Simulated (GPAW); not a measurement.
## Ga2S3 (Cc): G0W0 with GPAW, start to end

Wanted: ground state, empty states, screening and self-energy for Ga2S3 (Cc).

Program: GPAW 26.7.0. Level of theory: LDA and many-body steps on it, plane waves. Results are calculated unless marked as measured.

**1. Starting point**

The structure is monoclinic, space group Cc (No. 9). Conventional cell: a = 11.107 Å, b = 6.395 Å, c = 7.021 Å, α = 90.00°, β = 121.17°, γ = 90.00°. Nearest to Ga lie 4 S at 2.19 to 2.33 Å. Nearest to Ga lie 4 S at 2.20 to 2.32 Å. Nearest to S lie 2 Ga at 2.19 to 2.20 Å. Nearest to S lie 3 Ga at 2.31 to 2.32 Å. Nearest to S lie 3 Ga at 2.31 to 2.33 Å. Farther neighbours and most contacts between anions are not listed.

The cell and positions come from the Crystallography Open Database and are kept as given unless a step says otherwise.

**2. Ground state**

This step: GPAW 26.7.0; DFT, LDA, plane waves, PAW.

The ground-state density comes first.

The input, run.py:

```python
import json
import numpy as np
from gpaw.mpi import world
from ase import Atoms
from gpaw import GPAW, PW, FermiDirac

atoms = Atoms(['Ga', 'Ga', 'Ga', 'Ga', 'S', 'S', 'S', 'S', 'S', 'S'],
    cell=[[5.5535000000, -3.1975000000, 0.0000000000],
      [5.5535000000, 3.1975000000, 0.0000000000],
      [-3.6339226554, 0.0000000000, 6.0074160114]],
    scaled_positions=[[0.6397900000, 0.4444700000, 0.1251200000],
      [0.4444700000, 0.6397900000, 0.6251200000],
      [0.2682000000, 0.1323200000, 0.1155900000],
      [0.1323200000, 0.2682000000, 0.6155900000],
      [0.9089000000, 0.0811000000, 0.9838000000],
      [0.0811000000, 0.9089000000, 0.4838000000],
      [0.4303000000, 0.2453000000, 0.4999000000],
      [0.2453000000, 0.4303000000, 0.9999000000],
      [0.5901000000, 0.7581000000, 0.0084000000],
      [0.7581000000, 0.5901000000, 0.5084000000]],
    pbc=(True, True, True))
calc = GPAW(mode=PW(450),
    xc='LDA',
    kpts={'size': (4, 4, 4), 'gamma': True},
    occupations=FermiDirac(0.001),
    nbands=-11,
    convergence={'density': 1e-6, 'bands': -3},
    maxiter=100,
    txt='gs.txt')
atoms.calc = calc
res = {'energy': atoms.get_potential_energy()}
kpts = calc.get_ibz_k_points()
res['kpts'] = kpts
res['eigenvalues'] = [calc.get_eigenvalues(kpt=k) for k in range(len(kpts))]
res['n_electrons'] = calc.get_number_of_electrons()
calc.write('gs.gpw')

if world.rank == 0:
    with open('result.json', 'w') as f:
        json.dump(res, f, default=lambda x: x.tolist())
```

Command:

```console
> mpirun -n 8 gpaw python run.py
```

Numbers of over 12 decimals in the logs are rounded to 6 here.

Log:

```text
__  _  _
 | _ |_)|_||  |
 |__||  | ||/\| - 26.7.0

Input parameters:
  mode=PW(ecut=450.000000),
  convergence={'density': 1e-06, 'bands': -3},
  kpts=MonkhorstPack(size=(4, 4, 4), gamma=True),
  maxiter=100,
  nbands=-11,
  occupations=Occupations(name='fermi-dirac', width=0.001, fixmagmom=False),
  xc=XC(name='LDA')
  [... matrices ...]
Diagonalizing LCAO Hamiltonian
Converting LCAO to pw mode

          S

            S       S
         Ga       Ga
             S        S

             Ga       Ga   S

Atoms  # Å, Bohr magnetons
|   | symbol |         x |         y |        z |    initial magnetic moments |
| 0 |     Ga |  5.566762 | -0.624536 | 0.751648 | ( 0.0000,  0.0000,  0.0000) |
| 1 |     Ga |  3.749800 |  0.624536 | 3.755356 | ( 0.0000,  0.0000,  0.0000) |
| 2 |     Ga |  1.804243 | -0.434476 | 0.694397 | ( 0.0000,  0.0000,  0.0000) |
| 3 |     Ga | -0.012719 |  0.434476 | 3.698105 | ( 0.0000,  0.0000,  0.0000) |
| 4 |      S |  1.922912 | -2.646891 | 5.910096 | ( 0.0000,  0.0000,  0.0000) |
| 5 |      S |  3.739873 |  2.646891 | 2.906388 | ( 0.0000,  0.0000,  0.0000) |
| 6 |      S |  1.935347 | -0.591538 | 3.003107 | ( 0.0000,  0.0000,  0.0000) |
| 7 |      S |  0.118385 |  0.591538 | 6.006815 | ( 0.0000,  0.0000,  0.0000) |
| 8 |      S |  7.456704 |  0.537180 | 0.050462 | ( 0.0000,  0.0000,  0.0000) |
| 9 |      S |  5.639742 | -0.537180 | 3.054170 | ( 0.0000,  0.0000,  0.0000) |

Unit cell  # Å
| periodic |         x |         y |        z |  lengths |     angles |
|      yes |  5.553500 | -3.197500 | 0.000000 | 6.408227 | 116.650344 |
|      yes |  5.553500 |  3.197500 | 0.000000 | 6.408227 | 116.650344 |
|      yes | -3.633923 |  0.000000 | 6.007416 | 7.021000 |  59.863493 |

Number of symmetries: 1
Symmetry operations  # r_c * U_cc + t_c -> r_c
|   | kind |            matrix            |
| 0 |  E   |  1, 0, 0,  0, 1, 0,  0, 0, 1 |

BZ-sampling:
  Number of BZ points: 64
  Number of IBZ points: 36

  Monkhorst-Pack size: [4, 4, 4]
  Monkhorst-Pack shift: [0.125, 0.125, 0.125]

K-points  # in reciprocal-cell coordinates
|     |                                coordinates |     weight |
|   0 | (  0.00000000,   0.00000000,   0.00000000) | 0.01562500 |
|   1 | (  0.00000000,   0.00000000,   0.25000000) | 0.03125000 |
|   2 | (  0.00000000,   0.00000000,   0.50000000) | 0.01562500 |
|   3 | (  0.00000000,   0.25000000,  -0.25000000) | 0.03125000 |
|   4 | (  0.00000000,   0.25000000,   0.00000000) | 0.03125000 |
|   5 | (  0.00000000,   0.25000000,   0.25000000) | 0.03125000 |
|   6 | (  0.00000000,   0.25000000,   0.50000000) | 0.03125000 |
|   7 | (  0.00000000,   0.50000000,   0.00000000) | 0.01562500 |
|   8 | (  0.00000000,   0.50000000,   0.25000000) | 0.03125000 |
|   9 | (  0.00000000,   0.50000000,   0.50000000) | 0.01562500 |
| ... |                                            |            |
|  35 | (  0.50000000,   0.50000000,   0.50000000) | 0.01562500 |

Plane wave coefficients: 4660
Cutoff: 450.000000 eV

Spin-components: 1 (collinear spins)
Bands:           35
Projectors:      50
Spin-degeneracy: 2
Datatype:        complex128

  Storage: CPU
  Wave functions: 92_675_520 bytes (11_584_440 per core)
  Projectors: 76_788_288 bytes (9_598_536 per core)
  [... matrices ...]
Parallelization:
  kpt:    4
  domain: 2
  band:   1

Density:
  Valence electrons: 48.0
  Components: 1
  Grid points: [32 32 35]
  Charge: 0.0  # |e|

Potential:
  Grid points: [32 32 35]

species:
  Ga:
    name:    Gallium
    Z:       31.0
    valence: 3
    core:    28
    charge:  0.0  # [|e|]
    compensation charges:
      type: gauss
      rc: 0.37  # [Å]
      lmax: 2
    cutoffs:
      filter: 2.06  # [Å]
      core: 4.17  # [Å]
    projectors
    | kind |    occ | energy [eV] | rcut [Å] |
    |   4s |  2.000 |      -9.167 |    1.164 |
    |   4p |  1.000 |      -2.734 |    1.164 |
    |    s |        |      18.045 |    1.164 |
    |    p |        |      24.478 |    1.164 |
    |    d |        |       0.000 |    1.164 |

    Using partial waves for Ga as LCAO basis

  S:
    name:    Sulfur
    Z:       16.0
    valence: 6
    core:    10
    charge:  0.0  # [|e|]
    compensation charges:
      type: gauss
      rc: 0.24  # [Å]
      lmax: 2
    cutoffs:
      filter: 1.77  # [Å]
      core: 1.66  # [Å]
    projectors
    | kind |    occ | energy [eV] | rcut [Å] |
    |   3s |  2.000 |     -17.278 |    0.974 |
    |   3p |  4.000 |      -7.106 |    0.979 |
    |    s |        |       9.933 |    0.974 |
    |    p |        |      20.105 |    0.979 |
    |    d |        |       0.000 |    0.900 |

    Using partial waves for S as LCAO basis

Reference energy: -276179.728072  # eV

eigensolver:
  PPCG
  Converge bands: -3
  niter=2

density mixing:
  MSR1-Mixer
  Pratt-step length: 0.05
  Maximum mixing coefficient: 0.75
  Old densities: 10
  SVD Regularization: 0.005
  Good broyden scale: 1.0
  Trust region scale: 1.0
  Backstep threshold: 4.0
  History deletion threshold: 6.0
  Fourier metric: weight=20.0, sigma=0.015

occupation numbers:
  Fermi-Dirac:
    width: 0.0010  # eV

poisson solver:
  ecut: 3600.000000  # eV

xc functional:
  name: None

Initialization done in: 1.306 s

convergence criteria:
- Maximum integral of absolute [dens]ity change: 1e-06 electrons / valence electron
- Maximum [total energy] change in last 3 cyles: 0.0005 eV / valence electron
- Maximum integral of absolute [eigenst]ate change: 4e-08 eV^2 / valence electron
maximum number of iterations: 100

SCF iterations
|iter     |     time |      energy | eigst |  dens |
|iter:   1|  |  -50.383117 | +0.50 |       |
|iter:   2|  |  -50.140349 | -1.01 | -0.91 |
|iter:   3|  |  -49.026974 | -1.25 | -0.96 |
|iter:   4|  |  -48.907029 | -1.88 | -1.40 |
|iter:   5|  |  -48.899888 | -2.90 | -1.84 |
|iter:   6|  |  -48.898901c| -3.52 | -2.30 |
|iter:   7|  |  -48.898748c| -4.21 | -2.78 |
|iter:   8|  |  -48.898753c| -4.96 | -3.27 |
|iter:   9|  |  -48.898753c| -5.39 | -4.11 |
|iter:  10|  |  -48.898753c| -5.83 | -4.54 |
|iter:  11|  |  -48.898753c| -6.54 | -4.94 |
|iter:  12|  |  -48.898753c| -7.03 | -5.67 |
|iter:  13|  |  -48.898753c| -7.26 | -6.18c|
|iter:  14|  |  -48.898753c| -7.75c| -6.75c|

Converged in 14 steps
SCF loop duration: 19.691 s (1.407 s/step)
Energy contributions relative to reference atoms: (reference = -276179.728072)
  [... matrices ...]
Energy contributions:
  Kinetic:         106.436711
  Coulomb:         -96.736761
  Zero:              0.353900
  External:          0.000000
  Xc:              -58.952603
  Entropy:          -0.000000
  Spinorbit:         0.000000
  ----------------------------
  Free energy:     -48.898753
  Extrapolated:    -48.898753

dipole moment: (-18.013695, 0.000000, 10.109615)  # |e|*Ang

Fermi level: 4.314
Eigenvalues  # (at kpt = [0.000, 0.000, 0.000])
| band index |      eig [eV] | occ [0-2] |
|          0 |       -10.285 |     2.000 |
|        ... |               |           |
|         16 |         1.248 |     2.000 |
|         17 |         1.736 |     2.000 |
|         18 |         2.247 |     2.000 |
|         19 |         2.529 |     2.000 |
|         20 |         2.829 |     2.000 |
|         21 |         3.207 |     2.000 |
|         22 |         3.353 |     2.000 |
|         23 |         3.888 |     2.000 |
|         24 |         5.583 |     0.000 |
[...]
|         28 |         7.975 |     0.000 |
|         29 |         8.435 |     0.000 |
|         30 |         8.902 |     0.000 |
|         31 |         9.248 |     0.000 |
|        ... |               |           |
|         34 |        10.198 |     0.000 |

Gap: 1.695 eV
Transition (v -> c):
  (s=0, k=0, n=23, [0.00, 0.00, 0.00]) -> (s=0, k=0, n=24, [0.00, 0.00, 0.00])
No difference between direct/indirect transitions
# Writing to gs.gpw (mode='')
  [... matrices ...]
```

Run time: 23 s. Hardware: 8 MPI ranks of Arm Neoverse V2, shared host; peak memory 1.5 GiB.

Numbers from this step:

* total energy: -48.90 eV
* gap: 1.695 eV
* k of the valence top: 0, 0, 0
* k of the conduction bottom: 0, 0, 0
* least direct gap: 1.695 eV

The gap is direct, at Γ.

**3. Bands along the symmetry lines**

The cheap functional maps the bands first; the places of the edges decide which points the dearer methods must see.

The input, run.py:

```python
import json
import numpy as np
from gpaw.mpi import world
from gpaw import GPAW

path = [[0.000000, 0.000000, 0.000000],
    [-0.045400, 0.045400, 0.000000],
    [-0.090800, 0.090800, 0.000000],
    [-0.136200, 0.136200, 0.000000],
    [-0.181600, 0.181600, 0.000000],
    [-0.227001, 0.227001, 0.000000],
    [-0.272401, 0.272401, 0.000000],
    [-0.317801, 0.317801, 0.000000],
    [-0.363201, 0.363201, 0.000000],
    [-0.636799, -0.363201, 0.000000],
    [-0.619699, -0.380301, 0.000000],
    [-0.602599, -0.397401, 0.000000],
    [-0.585499, -0.414501, 0.000000],
    [-0.568400, -0.431600, 0.000000],
    [-0.551300, -0.448700, 0.000000],
    [-0.534200, -0.465800, 0.000000],
    [-0.517100, -0.482900, 0.000000],
    [-0.500000, -0.500000, 0.000000],
    [-0.437500, -0.437500, 0.000000],
    [-0.375000, -0.375000, 0.000000],
    [-0.312500, -0.312500, 0.000000],
    [-0.250000, -0.250000, 0.000000],
    [-0.187500, -0.187500, 0.000000],
    [-0.125000, -0.125000, 0.000000],
    [-0.062500, -0.062500, 0.000000],
    [0.000000, 0.000000, 0.000000],
    [-0.062500, -0.062500, 0.062500],
    [-0.125000, -0.125000, 0.125000],
    [-0.187500, -0.187500, 0.187500],
    [-0.250000, -0.250000, 0.250000],
    [-0.312500, -0.312500, 0.312500],
    [-0.375000, -0.375000, 0.375000],
    [-0.437500, -0.437500, 0.437500],
    [-0.500000, -0.500000, 0.500000],
    [-0.528686, -0.471314, 0.500000],
    [-0.557372, -0.442628, 0.500000],
    [-0.586058, -0.413942, 0.500000],
    [-0.614744, -0.385256, 0.500000],
    [-0.643430, -0.356570, 0.500000],
    [-0.672115, -0.327885, 0.500000],
    [-0.700801, -0.299199, 0.500000],
    [-0.729487, -0.270513, 0.500000],
    [-0.270513, 0.270513, 0.500000],
    [-0.236699, 0.236699, 0.500000],
    [-0.202885, 0.202885, 0.500000],
    [-0.169070, 0.169070, 0.500000],
    [-0.135256, 0.135256, 0.500000],
    [-0.101442, 0.101442, 0.500000],
    [-0.067628, 0.067628, 0.500000],
    [-0.033814, 0.033814, 0.500000],
    [0.000000, 0.000000, 0.500000],
    [0.000000, 0.000000, 0.437500],
    [0.000000, 0.000000, 0.375000],
    [0.000000, 0.000000, 0.312500],
    [0.000000, 0.000000, 0.250000],
    [0.000000, 0.000000, 0.187500],
    [0.000000, 0.000000, 0.125000],
    [0.000000, 0.000000, 0.062500],
    [0.000000, 0.000000, 0.000000],
    [-0.500000, 0.000000, 0.500000],
    [-0.437500, 0.000000, 0.437500],
    [-0.375000, 0.000000, 0.375000],
    [-0.312500, 0.000000, 0.312500],
    [-0.250000, 0.000000, 0.250000],
    [-0.187500, 0.000000, 0.187500],
    [-0.125000, 0.000000, 0.125000],
    [-0.062500, 0.000000, 0.062500],
    [0.000000, 0.000000, 0.000000],
    [-0.062500, 0.000000, 0.000000],
    [-0.125000, 0.000000, 0.000000],
    [-0.187500, 0.000000, 0.000000],
    [-0.250000, 0.000000, 0.000000],
    [-0.312500, 0.000000, 0.000000],
    [-0.375000, 0.000000, 0.000000],
    [-0.437500, 0.000000, 0.000000],
    [-0.500000, 0.000000, -0.000000]]
calc = GPAW('gs.gpw').fixed_density(kpts=path,
    symmetry='off',
    nbands=34,
    convergence={'bands': 30},
    txt='bands.txt')
res = {}
kpts = calc.get_ibz_k_points()
res['kpts'] = kpts
res['eigenvalues'] = [calc.get_eigenvalues(kpt=k) for k in range(len(kpts))]
res['n_electrons'] = calc.get_number_of_electrons()

if world.rank == 0:
    with open('result.json', 'w') as f:
        json.dump(res, f, default=lambda x: x.tolist())
```

Command:

```console
> mpirun -n 8 gpaw python run.py
```

Log:

```text
Diagonalizing LCAO Hamiltonian
Converting LCAO to pw mode
convergence criteria:
- Maximum integral of absolute [eigenst]ate change: 4e-08 eV^2 / valence electron
maximum number of iterations: 100

SCF iterations
|iter     |     time |      energy | eigst |  dens |
|iter:   1|  |             | +0.36 |       |
|iter:   2|  |             | -1.18 |       |
|iter:   3|  |             | -2.21 |       |
[...]
|iter:  14|  |             | -6.90 |       |
|iter:  15|  |             | -7.25 |       |
|iter:  16|  |             | -7.58c|       |
SCF steps: 16
  __  _  _
 | _ |_)|_||  |
 |__||  | ||/\| - 26.7.0

Input parameters:
  mode=PW(ecut=450.000000),
  convergence={'bands': 30},
  gpts=array([32, 32, 35]),
  kpts=KPoints(kpts=array([[ 0.      ,  0.      ,  0.      ],
         [-0.0454  ,  0.0454  ,  0.      ],
         [-0.0908  ,  0.0908  ,  0.      ],
         [-0.1362  ,  0.1362  ,  0.      ],
[...]
[-0.227001,  0.227001,  0.      ],
         [-0.272401,  0.272401,  0.      ],
         [-0.317801,  0.317801,  0.      ],
[...]
[ 0.      ,  0.      ,  0.      ],
[...]
[-0.067628,  0.067628,  0.5     ],
         [-0.033814,  0.033814,  0.5     ],
         [ 0.      ,  0.      ,  0.5     ],
         [ 0.      ,  0.      ,  0.4375  ],
[...]
[ 0.      ,  0.      ,  0.      ],
[...]
[ 0.      ,  0.      ,  0.      ],
[...]
[-0.375   ,  0.      ,  0.      ],
         [-0.4375  ,  0.      ,  0.      ],
         [-0.5     ,  0.      , -0.      ]])),
  maxiter=100,
  nbands=34,
  occupations=Occupations(name='fermi-dirac', width=0.001, fixmagmom=False),
  parallel={},
  symmetry=Symmetry(point_group=False, time_reversal=False),
  xc=XC(name='LDA')
```

Elapsed: 44 s, on 8 MPI ranks; peak memory 2 GiB; 5.1 min of CPU time.

This step gave:

```yaml
gap: 1.694 eV
k_of_the_valence_top: -0.0454, 0.0454, 0
k_of_the_conduction_bottom: 0, 0, 0
least_direct_gap: 1.695 eV
```

The gap is 1.694 eV, as in the run before at this level.

The electronic bands at the labelled points (eV, zero at the top of the highest filled band):

```csv
point,band 21,band 22,band 23,band 24,band 25,band 26,band 27,band 28
Γ,-1.06,-0.68,-0.54,0.00,1.69,2.22,3.02,3.28
halfway,-1.68,-1.11,-0.86,-0.04,2.42,2.53,2.82,3.31
C,-1.54,-1.30,-1.17,-0.22,2.29,2.50,2.61,2.96
jump to C2,-1.54,-1.30,-1.17,-0.22,2.29,2.50,2.61,2.96
halfway,-1.68,-1.47,-1.36,-0.25,2.47,2.69,2.91,3.14
Y2,-1.80,-1.51,-1.48,-0.26,2.51,2.82,3.05,3.37
halfway,-1.44,-1.44,-0.85,-0.18,2.59,2.82,3.15,3.22
Γ,-1.06,-0.68,-0.54,0.00,1.69,2.22,3.02,3.28
halfway,-1.26,-1.20,-0.70,-0.26,2.33,2.86,2.90,3.19
M2,-1.51,-1.51,-0.59,-0.59,2.41,2.41,3.23,3.23
halfway,-1.32,-1.32,-0.61,-0.61,2.40,2.40,2.85,2.85
D,-1.44,-1.44,-0.66,-0.66,2.57,2.57,2.92,2.92
jump to D2,-1.44,-1.44,-0.66,-0.66,2.57,2.57,2.92,2.92
halfway,-1.52,-1.52,-0.71,-0.71,3.12,3.12,3.56,3.56
A,-1.14,-1.14,-0.62,-0.62,2.82,2.82,3.53,3.53
halfway,-1.06,-1.04,-0.62,-0.33,2.37,2.50,3.24,3.39
Γ,-1.06,-0.68,-0.54,0.00,1.69,2.22,3.02,3.28
jump to L2,-1.69,-1.18,-0.95,-0.62,2.39,2.86,3.32,3.43
halfway,-1.54,-1.02,-0.87,-0.26,2.60,2.89,2.95,3.27
Γ,-1.06,-0.68,-0.54,0.00,1.69,2.22,3.02,3.28
halfway,-1.54,-1.12,-0.81,-0.05,2.40,2.60,2.92,3.34
V2,-1.50,-1.38,-1.21,-0.13,2.36,2.46,3.03,3.28
```

**4. Empty states on the mesh, 4×4×2 mesh, 728 bands**

The sums over transitions need many empty states on a uniform mesh; this step solves for them.

The input, run.py:

```python
import json
import numpy as np
from gpaw.mpi import world
from gpaw import GPAW

calc = GPAW('gs.gpw').fixed_density(kpts={'size': (4, 4, 2), 'gamma': True},
    parallel={'domain': 1, 'band': 1},
    txt='nscf.txt')
calc.diagonalize_full_hamiltonian(nbands=728)
calc.write('full.gpw', mode='all')
res = {}
kpts = calc.get_ibz_k_points()
res['kpts'] = kpts
res['eigenvalues'] = [calc.get_eigenvalues(kpt=k) for k in range(len(kpts))]
res['n_electrons'] = calc.get_number_of_electrons()

if world.rank == 0:
    with open('result.json', 'w') as f:
        json.dump(res, f, default=lambda x: x.tolist())
```

Command:

```console
> mpirun -n 8 gpaw python run.py
```

Log:

```text
Diagonalizing LCAO Hamiltonian
Converting LCAO to pw mode
convergence criteria:
- Maximum integral of absolute [eigenst]ate change: 4e-08 eV^2 / valence electron
maximum number of iterations: 100

SCF iterations
|iter     |     time |      energy | eigst |  dens |
|iter:   1|  |             | +0.47 |       |
|iter:   2|  |             | -1.06 |       |
|iter:   3|  |             | -2.07 |       |
[...]
|iter:  17|  |             | -7.26 |       |
|iter:  18|  |             | -7.35 |       |
|iter:  19|  |             | -7.48c|       |
SCF steps: 19
  __  _  _
 | _ |_)|_||  |
 |__||  | ||/\| - 26.7.0

Input parameters:
  mode=PW(ecut=450.000000),
  convergence={'density': 1e-06, 'bands': -3},
  gpts=array([32, 32, 35]),
  kpts=MonkhorstPack(size=(4, 4, 2), gamma=True),
  maxiter=100,
  nbands=35,
  occupations=Occupations(name='fermi-dirac', width=0.001, fixmagmom=False),
  parallel={'domain': 1, 'band': 1},
  xc=XC(name='LDA')
Matrix size: 4614x4614
# Writing to full.gpw (mode='all')
  [... matrices ...]

timing:  # [seconds]
  Total: 332.908  # ━━━━━━━━━━━━━━━━━━━━━━━━━━━━━━━━━━━━━━━━━━━━━━━━━━━━━━━━━
```

Wall time 5.9 min (8 MPI ranks); peak memory 17 GiB.

Numbers from this step:

```
gap                                                           : 1.695 eV
k of the valence top                                          : 0, 0, 0
k of the conduction bottom                                    : 0, 0, 0
least direct gap                                              : 1.695 eV
k points computed                                             : 20
lowest point of the top converged band, above the valence top : 119.6020 eV
```

On this mesh the gap is 1.695 eV.

(Continued in part 2 of 2.)

[Paths, hosts, dates, memory and timing lines, banners, echoed tables and standing remarks are left out of the program output.]

[Logs are printed without paths, hosts, clocks, repeated set-up lines and the standing remarks that a program may print on its own settings, such as how far it seeks lower states.]

[Runs of the session that timed out or met a known fault of the program may be left out.]

[Hosts, paths, dates, database ids (printed as entryN), source tags and the programs' standing remarks are cut or masked in the printed files.]
